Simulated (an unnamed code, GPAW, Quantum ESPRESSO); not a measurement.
# Bands by layer and vacuum level of the (100) face of bcc Be (8-atom slab)

Wanted: the bands by layer, the work function or ionisation potential, and valence spectra of the (100) face of bcc Be (8-atom slab).

Calculated with the unnamed code, Quantum ESPRESSO 7.5 and GPAW 26.7.0; DFT, PBEsol, plane-wave PAW, default files, scalar-relativistic, in the first sound run; inputs show where later runs differ.

## Step 1: Set-up

The cell holds 8 atoms: 8 Be. Cell: a = 2.506 Å, b = 2.506 Å, c = 21.772 Å, α = 90.0°, β = 90.0°, γ = 90.0°. It derives from Be. How the cell was made: stoichiometric; both faces alike. Regions: L1, 1 atom (1 Be); L2, 1 atom (1 Be); L3, 1 atom (1 Be); mid, 2 atoms (2 Be); rest, 3 atoms (3 Be). Vacuum lies along c.

## Step 2: Relaxing the atoms

The cut or typed positions aren't at rest, and spectra shift with geometry, so the relaxation comes first. 2 atoms are held to stand for the bulk.

Input file input.yaml:

```yaml
crystal:
  lattice:
    - [2.5062419026, 0.0, 0.0]
    - [0.0, 2.5062419026, 0.0]
    - [0.0, 0.0, 21.7718466591]
  atoms:
    - { symbol: Be, position: [1.0, 1.0, 0.701449303] }
    - { symbol: Be, position: [0.5, 0.5, 0.643892359] }
    - { symbol: Be, position: [1.0, 1.0, 0.586335415] }
    - { symbol: Be, position: [0.5, 0.5, 0.528778472] }
    - { symbol: Be, position: [1.0, 1.0, 0.471221528] }
    - { symbol: Be, position: [0.5, 0.5, 0.413664585] }
    - { symbol: Be, position: [1.0, 1.0, 0.356107641] }
    - { symbol: Be, position: [0.5, 0.5, 0.298550697] }
kpoints:
  mp_grid: { grid: [12, 12, 1] }
scf:
  occupations: { method: fermi_dirac, width: 0.05 }
  n_extra_bands: 8
hamiltonian:
  xc: pbesol
  pseudopotentials: { kind: paw }
output:
  forces: true
  write_potential: true
  volumetric_format: []
relax:
  f_tol: 0.03
  max_steps: 45
  constraints: [{ sites: [3, 4] }]
```

Launch:

```bash
$ dft run input.yaml --threads 8 --pin off --max-ram 14336MiB --backend cpu --events-out ev --progress --plain --runs-dir out
```

Numbers of over 12 decimals in the logs are rounded to 6 here.

The log of the run:

```text
scf.n_extra_bands = 8 over 8 filled bands (N_el = 16.0): the run solves 16 bands
Engine: dft, aarch64-unknown-linux-gnu
Pseudopotentials: kind: paw
Pseudopotential: Be, paw, valence charge 2, recommended cutoff 420 eV (normal), Be.paw
Functional definition: PBEsol
  exchange = pbesol_x
  correlation = pbesol_c
Crystal: 8 atoms, lattice volume = 136.754 Å³
Basis set: ecut = 420 eV, 2649 PW (Γ), exchange–correlation on 36×36×300 points (8 copies of the dense FFT grid, shifted against one another)
Bands: 16, of which v1, the nominal top of the filled ones, is band 8 counted from 1 (7 counted from 0)
Symmetry: 16 space group operations
Space group: P4/nmm (ITA 129), of the structure as read, at distance tolerance 5.2e-5 Å
k-points: 28 of 144
Non-local potential: Be, projectors of the file, l = 0: 2, l = 1: 2, l = 2: 1
PAW form: soft (Blöchl's): semilocal exchange-correlation on the pseudo side does not see the compensation charge
PAW frozen core: Be, regenerated for the run's functional, and the local potential with it (the file was generated under x = pbe(κ = 0.804, μ = 0.219515), c = pbe(β = 0.066725))
PAW one-centre angular grid: Be, 110 points (default); XC on 64 Gauss nodes
Initial density: superposition of atomic densities (neutral atoms: chi_scale 0, normalization atom), corrected by the library's trained network
Initial wavefunctions: pseudopotential atomic-orbital guess
Functional: x = pbesol(κ = 0.804, μ = 0.123457), c = pbesol(β = 0.046)
SCF iter   1: F=—  HF=-720.535005 eV  |F-HF|=—  |Δ(HF+E_count)|=         —  Δρ=2.24e-3  dr2=1.04e-2  ethr=1.77e-3  ⟨swp⟩=12.4  Hψ=4781  notcnv=0  defer=6
preconditioner: auto → LDOS  [metal: Δε(μ)=0.075 eV  Ē_g=8.365 eV  σ=0.050 eV  W_gap=0.36  n_scr=12 (ndim 8)  ℏωp=12.7 eV  f_vac=0.407  D(μ)=1.70/eV (n_scr^D=10)  β→1.0]
SCF iter   2: F=—  HF=-720.535294 eV  |F-HF|=—  |Δ(HF+E_count)|=   2.90e-4  Δρ=4.37e-4  dr2=1.27e-3  ethr=6.50e-5  ⟨swp⟩=2.8  Hψ=1100  notcnv=0  defer=39
SCF iter   3: F=—  HF=-720.535180 eV  |F-HF|=—  |Δ(HF+E_count)|=   1.14e-4  Δρ=1.54e-4  dr2=2.63e-4  ethr=7.97e-6  ⟨swp⟩=2.9  Hψ=651  notcnv=0  defer=39
SCF iter   4: F=—  HF=-720.535160 eV  |F-HF|=—  |Δ(HF+E_count)|=   2.07e-5  Δρ=9.46e-5  dr2=5.11e-5  ethr=1.64e-6  ⟨swp⟩=2.2  Hψ=577  notcnv=0  defer=39
iter 5 did not close the SCF: its close was put off for the readings that it lacked (scf_convergence_deferred on its scf_iter line)
SCF iter   5: F=-720.535164 eV  HF=-720.535166 eV  |F-HF|=2.02e-6  |Δ(HF+E_count)|=   6.19e-6  Δρ=2.18e-5  dr2=7.83e-6  ethr=3.19e-7  ⟨swp⟩=2.0  Hψ=604  notcnv=0  defer=39
SCF iter   6: F=-720.535168 eV  HF=-720.535168 eV  |F-HF|=3.98e-8  |Δ(HF+E_count)|=   2.17e-6  Δρ=5.89e-6  dr2=2.29e-7  ethr=4.89e-8  ⟨swp⟩=10.1  Hψ=3194  notcnv=0
SCF 1 converged in 6 iterations: F = -720.535168 eV  dr2 = 2.29e-7
  greatest PAW one-centre occupation: 0.357 electrons in one spin orbital (limit 2), on the Be atom at site 6 (counted from 0), in its partial waves of l = 0
relax step   1: F+E_penalty+E_count = -720.53516796 eV  Δ(F+E_penalty+E_count) = +0.000e0 eV  max|allowed force component| = 2.037e-1 eV/Å  Δτ_max = 0.0000 Å  (6 SCF iters, dr2 threshold 2.25e-5 eV, accepted)
Initial density: handed on by an earlier stage of this run
Initial wavefunctions: those handed on with the density
iter 1 solved again at ethr=4.86e-5 eV; its pass at ethr=3.10e-3 eV (dr2=7.77e-3 eV) is discarded
SCF iter   1: F=—  HF=-720.546404 eV  |F-HF|=—  |Δ(HF+E_count)|=         —  Δρ=1.10e-3  dr2=6.91e-3  ethr=4.86e-5  ⟨swp⟩=2.0  Hψ=2270  notcnv=0  defer=41
preconditioner: auto → LDOS  [metal: Δε(μ)=0.066 eV  Ē_g=8.421 eV  σ=0.050 eV  W_gap=0.31  n_scr=12 (ndim 8)  ℏωp=12.7 eV  f_vac=0.407  D(μ)=1.44/eV (n_scr^D=8)  β→1.0]
SCF iter   2: F=—  HF=-720.545157 eV  |F-HF|=—  |Δ(HF+E_count)|=   1.25e-3  Δρ=5.99e-4  dr2=1.57e-3  ethr=4.32e-5  ⟨swp⟩=2.6  Hψ=724  notcnv=0  defer=41
SCF iter   3: F=—  HF=-720.544651 eV  |F-HF|=—  |Δ(HF+E_count)|=   5.06e-4  Δρ=6.81e-5  dr2=7.65e-5  ethr=9.84e-6  ⟨swp⟩=2.6  Hψ=634  notcnv=0  defer=41
SCF iter   4: F=—  HF=-720.544645 eV  |F-HF|=—  |Δ(HF+E_count)|=   5.67e-6  Δρ=2.53e-5  dr2=7.49e-6  ethr=4.78e-7  ⟨swp⟩=2.1  Hψ=638  notcnv=0  defer=41
SCF iter   5: F=-720.544645 eV  HF=-720.544645 eV  |F-HF|=2.70e-7  |Δ(HF+E_count)|=   4.78e-7  Δρ=8.64e-6  dr2=5.90e-7  ethr=1.62e-8  ⟨swp⟩=11.6  Hψ=3025  notcnv=0
SCF 2 converged in 5 iterations: F = -720.544645 eV  dr2 = 5.90e-7
  greatest PAW one-centre occupation: 0.359 electrons in one spin orbital (limit 2), on the Be atom at site 6 (counted from 0), in its partial waves of l = 0
relax step   2: F+E_penalty+E_count = -720.54464454 eV  Δ(F+E_penalty+E_count) = -9.477e-3 eV  max|allowed force component| = 1.300e-1 eV/Å  Δτ_max = 0.0265 Å  (5 SCF iters, dr2 threshold 2.59e-6 eV, accepted)
SCF iter   1: F=—  HF=-720.556629 eV  |F-HF|=—  |Δ(HF+E_count)|=         —  Δρ=2.29e-3  dr2=5.77e-2  ethr=2.59e-3  ⟨swp⟩=4.9  Hψ=1962  notcnv=0  defer=33
preconditioner: auto → LDOS  [metal: Δε(μ)=0.061 eV  Ē_g=8.498 eV  σ=0.050 eV  W_gap=0.30  n_scr=12 (ndim 8)  ℏωp=12.7 eV  f_vac=0.407  D(μ)=1.21/eV (n_scr^D=8)  β→1.0]
SCF iter   2: F=—  HF=-720.553630 eV  |F-HF|=—  |Δ(HF+E_count)|=   3.00e-3  Δρ=1.49e-3  dr2=2.88e-2  ethr=3.61e-4  ⟨swp⟩=2.6  Hψ=968  notcnv=0  defer=39
SCF iter   3: F=—  HF=-720.549521 eV  |F-HF|=—  |Δ(HF+E_count)|=   4.11e-3  Δρ=1.75e-4  dr2=3.75e-4  ethr=1.80e-4  ⟨swp⟩=2.2  Hψ=578  notcnv=0  defer=39
SCF iter   4: F=—  HF=-720.549431 eV  |F-HF|=—  |Δ(HF+E_count)|=   8.96e-5  Δρ=5.44e-5  dr2=1.08e-5  ethr=2.35e-6  ⟨swp⟩=2.4  Hψ=718  notcnv=0  defer=38
SCF iter   5: F=—  HF=-720.549432 eV  |F-HF|=—  |Δ(HF+E_count)|=   9.00e-7  Δρ=1.86e-5  dr2=2.23e-6  ethr=6.60e-9  ⟨swp⟩=12.5  Hψ=3221  notcnv=0
SCF iter   6: F=-720.549432 eV  HF=-720.549432 eV  |F-HF|=9.40e-8  |Δ(HF+E_count)|=   1.52e-7  Δρ=3.03e-6  dr2=1.12e-7  ethr=6.60e-9  ⟨swp⟩=11.1  Hψ=2898  notcnv=0
SCF 3 converged in 6 iterations: F = -720.549432 eV  dr2 = 1.12e-7
  greatest PAW one-centre occupation: 0.364 electrons in one spin orbital (limit 2), on the Be atom at site 6 (counted from 0), in its partial waves of l = 0
relax step   3: F+E_penalty+E_count = -720.54943189 eV  Δ(F+E_penalty+E_count) = -4.787e-3 eV  max|allowed force component| = 4.614e-2 eV/Å  Δτ_max = 0.0633 Å  (6 SCF iters, dr2 threshold 1.06e-6 eV, accepted)
SCF iter   1: F=—  HF=-720.551056 eV  |F-HF|=—  |Δ(HF+E_count)|=         —  Δρ=7.08e-4  dr2=4.67e-3  ethr=3.61e-4  ⟨swp⟩=3.7  Hψ=1576  notcnv=0  defer=39
preconditioner: auto → LDOS  [metal: Δε(μ)=0.075 eV  Ē_g=8.432 eV  σ=0.050 eV  W_gap=0.36  n_scr=12 (ndim 8)  ℏωp=12.7 eV  f_vac=0.407  D(μ)=1.33/eV (n_scr^D=8)  β→1.0]
SCF iter   2: F=—  HF=-720.550432 eV  |F-HF|=—  |Δ(HF+E_count)|=   6.24e-4  Δρ=3.74e-4  dr2=9.32e-4  ethr=2.92e-5  ⟨swp⟩=2.4  Hψ=879  notcnv=0  defer=39
SCF iter   3: F=—  HF=-720.550232 eV  |F-HF|=—  |Δ(HF+E_count)|=   2.00e-4  Δρ=3.65e-5  dr2=1.55e-5  ethr=5.83e-6  ⟨swp⟩=2.3  Hψ=581  notcnv=0  defer=39
SCF iter   4: F=—  HF=-720.550037 eV  |F-HF|=—  |Δ(HF+E_count)|=   1.95e-4  Δρ=7.70e-6  dr2=4.95e-7  ethr=9.72e-8  ⟨swp⟩=2.3  Hψ=662  notcnv=0  defer=39
SCF iter   5: F=-720.550037 eV  HF=-720.550037 eV  |F-HF|=2.54e-8  |Δ(HF+E_count)|=   7.74e-9  Δρ=2.58e-6  dr2=5.63e-8  ethr=6.25e-10  ⟨swp⟩=11.0  Hψ=2870  notcnv=0
SCF 4 converged in 5 iterations: F = -720.550037 eV  dr2 = 5.63e-8
  greatest PAW one-centre occupation: 0.363 electrons in one spin orbital (limit 2), on the Be atom at site 6 (counted from 0), in its partial waves of l = 0
relax step   4: F+E_penalty+E_count = -720.55003724 eV  Δ(F+E_penalty+E_count) = -6.053e-4 eV  max|allowed force component| = 4.883e-3 eV/Å  Δτ_max = 0.0192 Å  (5 SCF iters, accepted)
NSCF: frozen V_eff on 28 k-points
the band table was solved once a step of the walk had ended and its energy, with any forces and stress, was formed, with the checks that follow a solve (4261 applications of the Hamiltonian). They found nothing against the state; the energy, forces and stress were not computed again (output.eigenvalues in the input reference)
WARN: The output density's exchange-correlation potential varies sharply where the density is thin. Do not read a vacuum level from v_tot or v_xc, or from such a field of the output density. On a cell that repeats whose density bears no net charge and no dipole along the vacuum's axis use v_es (v_loc + v_h of the components); under efield.dipole_correction with no amplitude use v_es + v_field, which holds any externa [...]
SCF converged after 5 iterations
Free energy (F): -720.550037 eV
Harris-Foulkes:  -720.550037 eV  (|F-HF|=2.54e-8)
Internal energy: -720.538113 eV  (E = F + TS)
E sigma→0 (E₀):  -720.544075 eV
Entropy (-TS):   -0.011925 eV (-1.491 meV/atom)
Fermi energy:    2.412632 eV
--- Per-component energies (eV) ---
  E_band       = -49.572098
  E_kinetic    = 163.231038
  E_local      = -3887.728107  (includes V_loc(G=0)·N_el)
  E_nonlocal   = 34.347267
  E_hartree    = 1907.147599
  E_xc         = -154.496331
  E_vxc        = -163.135859  (∫ρ·V_xc dr)
  E_paw        = -457.511784  (= ΣΔE_a)
  E_vpaw       = -10.598118  (= ΣTr[D̂ρ^β])
  E_aug_tail   = -0.000005  (compensation charges beyond the density's cutoff)
  E_ewald      = 1674.395959
  E_core_change = 0.076251  (= ΣΔE_core)
  E_smearing   = -0.011925  (= −TS)
  E_closure    = -0.000000  (closes the sum)
  Σ components = -720.550037   (vs F -720.550037, Δ=0.00e0)
--- Forces (eV/Å), atoms counted from 1 ---
  atom   1  Be     0.00000000     0.00000000    -0.00488315
  atom   2  Be     0.00000000     0.00000000     0.00123648
  atom   3  Be     0.00000000     0.00000000     0.00293459
  atom   4  Be     0.00000000     0.00000000     0.00901320
  atom   5  Be     0.00000000     0.00000000    -0.00901320
  atom   6  Be     0.00000000     0.00000000    -0.00293459
  atom   7  Be     0.00000000     0.00000000    -0.00123648
  atom   8  Be     0.00000000     0.00000000     0.00488315
  max |Σ_I F_I| component: 2.60e-18 eV/Å
--- Band table (eV; the first three rows and the last of 28) ---
  k-point 0: bands = [... 4 lower, -3.7825, -1.7271, 0.3386, 2.4510, 4.4659, 5.7030, 5.9913, 6.6676, ... 4 higher]
  k-point 1: bands = [... 4 lower, -3.6682, -1.6162, 0.4413, 2.5395, 4.5414, 5.3625, 5.8475, 6.2292, ... 4 higher]
  k-point 2: bands = [... 4 lower, -3.3355, -1.3115, 0.6617, 2.3657, 3.6137, 3.9896, 5.4837, 5.9544, ... 4 higher]
  k-point 27: bands = [... 4 lower, -0.0486, -0.0486, 2.0389, 2.0389, 2.8382, 2.8382, 2.9228, 2.9228, ... 4 higher]
--- Relaxed structure (4 steps of the walk, 4 accepted, 0 SCFs on fresh bases) ---
  F+E_penalty+E_count = -720.55003724 eV   max|allowed force component| = 4.883e-3 eV/Å
  atoms:
    - { symbol: Be, position: [1.0, 1.0, 0.698205] }
    - { symbol: Be, position: [0.5, 0.5, 0.643668] }
    - { symbol: Be, position: [1.0, 1.0, 0.586068] }
    - { symbol: Be, position: [0.5, 0.5, 0.528778472] }
    - { symbol: Be, position: [1.0, 1.0, 0.471221528] }
    - { symbol: Be, position: [0.5, 0.5, 0.413932] }
    - { symbol: Be, position: [1.0, 1.0, 0.356332] }
    - { symbol: Be, position: [0.5, 0.5, 0.301795] }
```

Run time: 4.6 s. Hardware: 8 threads of Arm Neoverse N1, shared host; peak memory 0.51 GiB; 32 s of CPU time.

Relaxation path:

```
step  energy less that of the first step (eV)  largest force component (eV/Å)
   1                                   0.0000                          0.2037
   2                                  -0.0095                          0.1300
   3                                  -0.0143                          0.0461
   4                                  -0.0149                          0.0049
```

The run keeps the 16 symmetry operations that it works with, so distortions that break them were not tested.

The atoms that moved most (Å):

```
atom     dx     dy      dz  length
 Be1  0.000  0.000  -0.071   0.071
 Be8  0.000  0.000   0.071   0.071
 Be6  0.000  0.000   0.006   0.006
 Be3  0.000  0.000  -0.006   0.006
```

Numbers from this step:

* free energy: -720.5500 eV
* energy at zero smearing: -720.5441 eV
* smearing term TS: 0.01192 eV
* Fermi energy: 2.413 eV
* symmetry operations: 16
* work function, upper face: 3.351 eV
* work function, lower face: 3.351 eV

The relaxation ends 1.9 meV an atom lower, with a largest force component of 0.0049 eV/Å on the free atoms.

## Step 3: Bands by layer

This is the main run. States are solved along the surface zone's path and weighed by where they lie along the normal, since photoemission sees the top layers.

Input file input.yaml:

```yaml
crystal:
  lattice:
    - [2.5062419026, 0.0, 0.0]
    - [0.0, 2.5062419026, 0.0]
    - [0.0, 0.0, 21.7718466591]
  atoms:
    - { symbol: Be, position: [1.0, 1.0, 0.6982047987] }
    - { symbol: Be, position: [0.5, 0.5, 0.6436679] }
    - { symbol: Be, position: [1.0, 1.0, 0.5860676317] }
    - { symbol: Be, position: [0.5, 0.5, 0.528778472] }
    - { symbol: Be, position: [1.0, 1.0, 0.471221528] }
    - { symbol: Be, position: [0.5, 0.5, 0.4139323683] }
    - { symbol: Be, position: [1.0, 1.0, 0.3563321] }
    - { symbol: Be, position: [0.5, 0.5, 0.3017952013] }
kpoints:
  mp_grid: { grid: [14, 14, 1] }
scf:
  occupations: { method: fermi_dirac, width: 0.05 }
  n_extra_bands: 8
hamiltonian:
  xc: pbesol
  pseudopotentials: { kind: paw }
output:
  forces: true
  write_potential: true
  volumetric_format: []
  efg: { contact_densities: true }
  dos:
    projected: true
    de: 0.05
    e_range: [-30, 12]
    method: { smearing: { sigma: 0.15, scheme: gaussian } }
  eigenstates:
    kpoints:
      - [0.5, 0.5, 0.0]
      - [0.475, 0.475, 0.0]
      - [0.45, 0.45, 0.0]
      - [0.425, 0.425, 0.0]
      - [0.4, 0.4, 0.0]
      - [0.375, 0.375, 0.0]
      # [... 40 more points ...]
      - [0.5, 0.42857143, 0.0]
      - [0.5, 0.46428571, 0.0]
    e_range: [-8.0, 4.0]
    unfold:
      supercell_matrix: [[1, 0, 0], [0, 1, 0], [0, 0, 1]]
      layers:
        axis: 3
        edges: [0.118072, 0.428255, 0.428355, 0.571645, 0.571745, 0.881928]
```

The log of the run:

```text
[...]
Crystal: 8 atoms, lattice volume = 136.754 Å³
Basis set: ecut = 420 eV, 2649 PW (Γ), exchange–correlation on 36×36×300 points (8 copies of the dense FFT grid, shifted against one another)
Bands: 16, of which v1, the nominal top of the filled ones, is band 8 counted from 1 (7 counted from 0)
Symmetry: 16 space group operations
[...]
k-points: 36 of 196
[...]
SCF iter   1: F=—  HF=-720.561538 eV  |F-HF|=—  |Δ(HF+E_count)|=         —  Δρ=2.37e-3  dr2=1.72e-2  ethr=1.77e-3  ⟨swp⟩=11.9  Hψ=6093  notcnv=0  defer=7
[...]
SCF iter   6: F=-720.562235 eV  HF=-720.562235 eV  |F-HF|=2.34e-8  |Δ(HF+E_count)|=   8.40e-7  Δρ=3.32e-6  dr2=2.83e-8  ethr=6.25e-10  ⟨swp⟩=15.4  Hψ=5312  notcnv=0
SCF 1 converged in 6 iterations: F = -720.562235 eV  dr2 = 2.83e-8
[...]
NSCF: frozen V_eff on 48 k-points
[...]
SCF converged after 6 iterations
Free energy (F): -720.562235 eV
[...]
Internal energy: -720.555935 eV  (E = F + TS)
E sigma→0 (E₀):  -720.559085 eV
Entropy (-TS):   -0.006301 eV (-0.788 meV/atom)
Fermi energy:    2.381424 eV
[...]
--- Forces (eV/Å), atoms counted from 1 ---
  atom   1  Be     0.00000000     0.00000000    -0.05697434
  atom   2  Be     0.00000000     0.00000000    -0.04872498
  atom   3  Be     0.00000000     0.00000000     0.00506174
  atom   4  Be     0.00000000     0.00000000     0.00291855
  atom   5  Be     0.00000000     0.00000000    -0.00291855
  atom   6  Be     0.00000000     0.00000000    -0.00506174
  atom   7  Be     0.00000000     0.00000000     0.04872498
  atom   8  Be     0.00000000     0.00000000     0.05697434
  max |Σ_I F_I| component: 1.39e-17 eV/Å
--- PAW observables at the nuclei: V_zz in 10²¹ V/m², potentials from the cell's mean, atoms counted from 1 ---
  atom   1  Be V_zz =    +0.475252   η = 0.0000   by run symmetry: allowed
            electrostatic potential = -234.905960 V   contact ρ = 235.566838 e/Å³
  atom   2  Be V_zz =    +0.037379   η = 0.0000   by run symmetry: allowed
            electrostatic potential = -236.155319 V   contact ρ = 235.660927 e/Å³
  atom   3  Be V_zz =    +0.019109   η = 0.0000   by run symmetry: allowed
            electrostatic potential = -235.734141 V   contact ρ = 235.556387 e/Å³
  atom   4  Be V_zz =    -0.022930   η = 0.0000   by run symmetry: allowed
            electrostatic potential = -235.822920 V   contact ρ = 235.524362 e/Å³
  atom   5  Be V_zz =    -0.022930   η = 0.0000   by run symmetry: allowed
            electrostatic potential = -235.822920 V   contact ρ = 235.524362 e/Å³
  atom   6  Be V_zz =    +0.019109   η = 0.0000   by run symmetry: allowed
            electrostatic potential = -235.734141 V   contact ρ = 235.556387 e/Å³
  atom   7  Be V_zz =    +0.037379   η = 0.0000   by run symmetry: allowed
            electrostatic potential = -236.155319 V   contact ρ = 235.660927 e/Å³
  atom   8  Be V_zz =    +0.475252   η = 0.0000   by run symmetry: allowed
            electrostatic potential = -234.905960 V   contact ρ = 235.566838 e/Å³
--- Band table (eV; the first three rows and the last of 36) ---
  k-point 0: bands = [... 4 lower, -3.7297, -1.6852, 0.3717, 2.4801, 4.4944, 5.6765, 5.9572, 6.7601, ... 4 higher]
  k-point 1: bands = [... 4 lower, -3.6454, -1.6030, 0.4486, 2.5490, 4.5561, 5.6860, 5.7835, 6.1928, ... 4 higher]
  k-point 2: bands = [... 4 lower, -3.3977, -1.3705, 0.6394, 2.6037, 4.0507, 4.3768, 5.5714, 6.1874, ... 4 higher]
  k-point 35: bands = [... 4 lower, 0.0152, 0.0152, 2.1012, 2.1012, 2.9210, 2.9210, 3.0062, 3.0062, ... 4 higher]
```

Run time: 3.8 s. Hardware: 8 threads; peak memory 0.54 GiB.

This step gave:

```
free energy                                    : -720.5622 eV
energy at zero smearing                        : -720.5591 eV
smearing term TS                               : 0.006301 eV
Fermi energy                                   : 2.381 eV
zero of energy                                 : Fermi level
share of occupied states in no projected shell : 0.3831 of the occupied states in the window
DOS at the Fermi level                         : 0.8639 states/eV/cell
work function, upper face                      : 3.313 eV
work function, lower face                      : 3.313 eV
```

A(k,E), total over k along the path and E. Zero: Fermi level.

Values in eV⁻¹, 12 rows by 16 columns, each cell a mean:
```
0.8 0.4 0.5 0.5 0.8 0.5 0.9 0.9 0.7 0.7 1.1 1.8 1.2 0.3 3.0 0.4
4.9 2.4 2.2 1.5 1.8 0.2 0.1 0.1 1.5 1.1 0.5 0.3 1.2 2.3 2.4 6.1
2.5 2.1 1.1 1.3 0.8 1.0 1.1 1.1 0.6 1.3 1.8 2.1 1.2 0.1 0.1 1.3
0.9 0.7 1.4 1.5 0.9 0.0 0.0 0.0 0.5 0.0 0.0 0.0 0.0 0.0 0.1 1.9
0.5 1.2 1.0 1.3 0.7 1.1 0.5 0.9 1.2 0.3 0.0 0.0 0.0 0.0 1.4 0.2
2.0 1.1 1.7 1.3 0.2 0.2 0.7 0.4 0.2 0.9 0.0 0.0 0.0 0.7 1.1 2.2
0.6 1.5 1.4 0.3 1.0 0.2 0.0 0.1 0.8 1.8 0.2 0.0 0.3 1.5 1.4 0.4
2.1 1.7 0.9 0.8 0.1 0.9 1.2 1.1 0.4 0.7 2.2 1.9 1.9 0.9 1.4 2.4
2.4 1.1 0.6 0.3 0.8 0.0 0.0 0.0 0.3 1.3 1.1 0.3 0.7 1.9 2.1 2.3
0.4 0.9 0.5 0.6 0.5 1.1 0.6 1.0 1.0 0.2 2.0 2.1 1.7 2.3 2.0 0.1
0.0 0.8 0.9 0.5 0.3 0.1 0.6 0.2 0.1 0.9 1.1 2.3 2.8 2.3 0.1 0.0
0.0 0.4 0.9 0.6 0.8 0.4 0.0 0.1 1.0 0.4 0.8 2.4 1.8 0.1 0.0 0.0
```
Columns: k along the path (Å⁻¹) from 0 to 4.28; rows upwards: E (eV) from -7.7 to 2.13.

A(k,E), top over k along the path and E. Zero: Fermi level.

Ten even steps from '0' (0.00 eV⁻¹) to '9' (3.00 eV⁻¹), each cell a mean:
```
000001000001211100111331001300
010001011100000200000000000410
143131222000000240000000045481
943520102200000025323245510029
012112010022222101233410000000
421101210000000000000000000014
001020130000000000000000000030
010111102000000000000000000110
000202100220002220000000000200
122111200002220010000000003001
311031010000000002000000012033
010211011000000002200000030110
013211001100000121200000400200
530210100022222000241024102035
022010000000000000214530021220
321100010000000002110000211223
010000002000000020021002114110
002000000220001200011321232100
000110100002220000103003321000
000001010000000001002452210000
000101001000000010011122100000
000020100100000100101210000000
```
Columns: k along the path (Å⁻¹) from 0 to 4.28; rows upwards: E (eV) from -7.7 to 2.13.

(Continued in part 2 of 8.)

[Logs are printed without paths, hosts, clocks, repeated set-up lines and the standing remarks that a program may print on its own settings, such as how far it seeks lower states.]

[Hosts, paths, dates, database ids (printed as entryN), source tags and the programs' standing remarks are cut or masked in the printed files.]

[Maps of the electrostatic potential energy from the unnamed code leave out the sawtooth potential of an applied field or a dipole correction, so their vacuum need not be flat; work functions include it.]
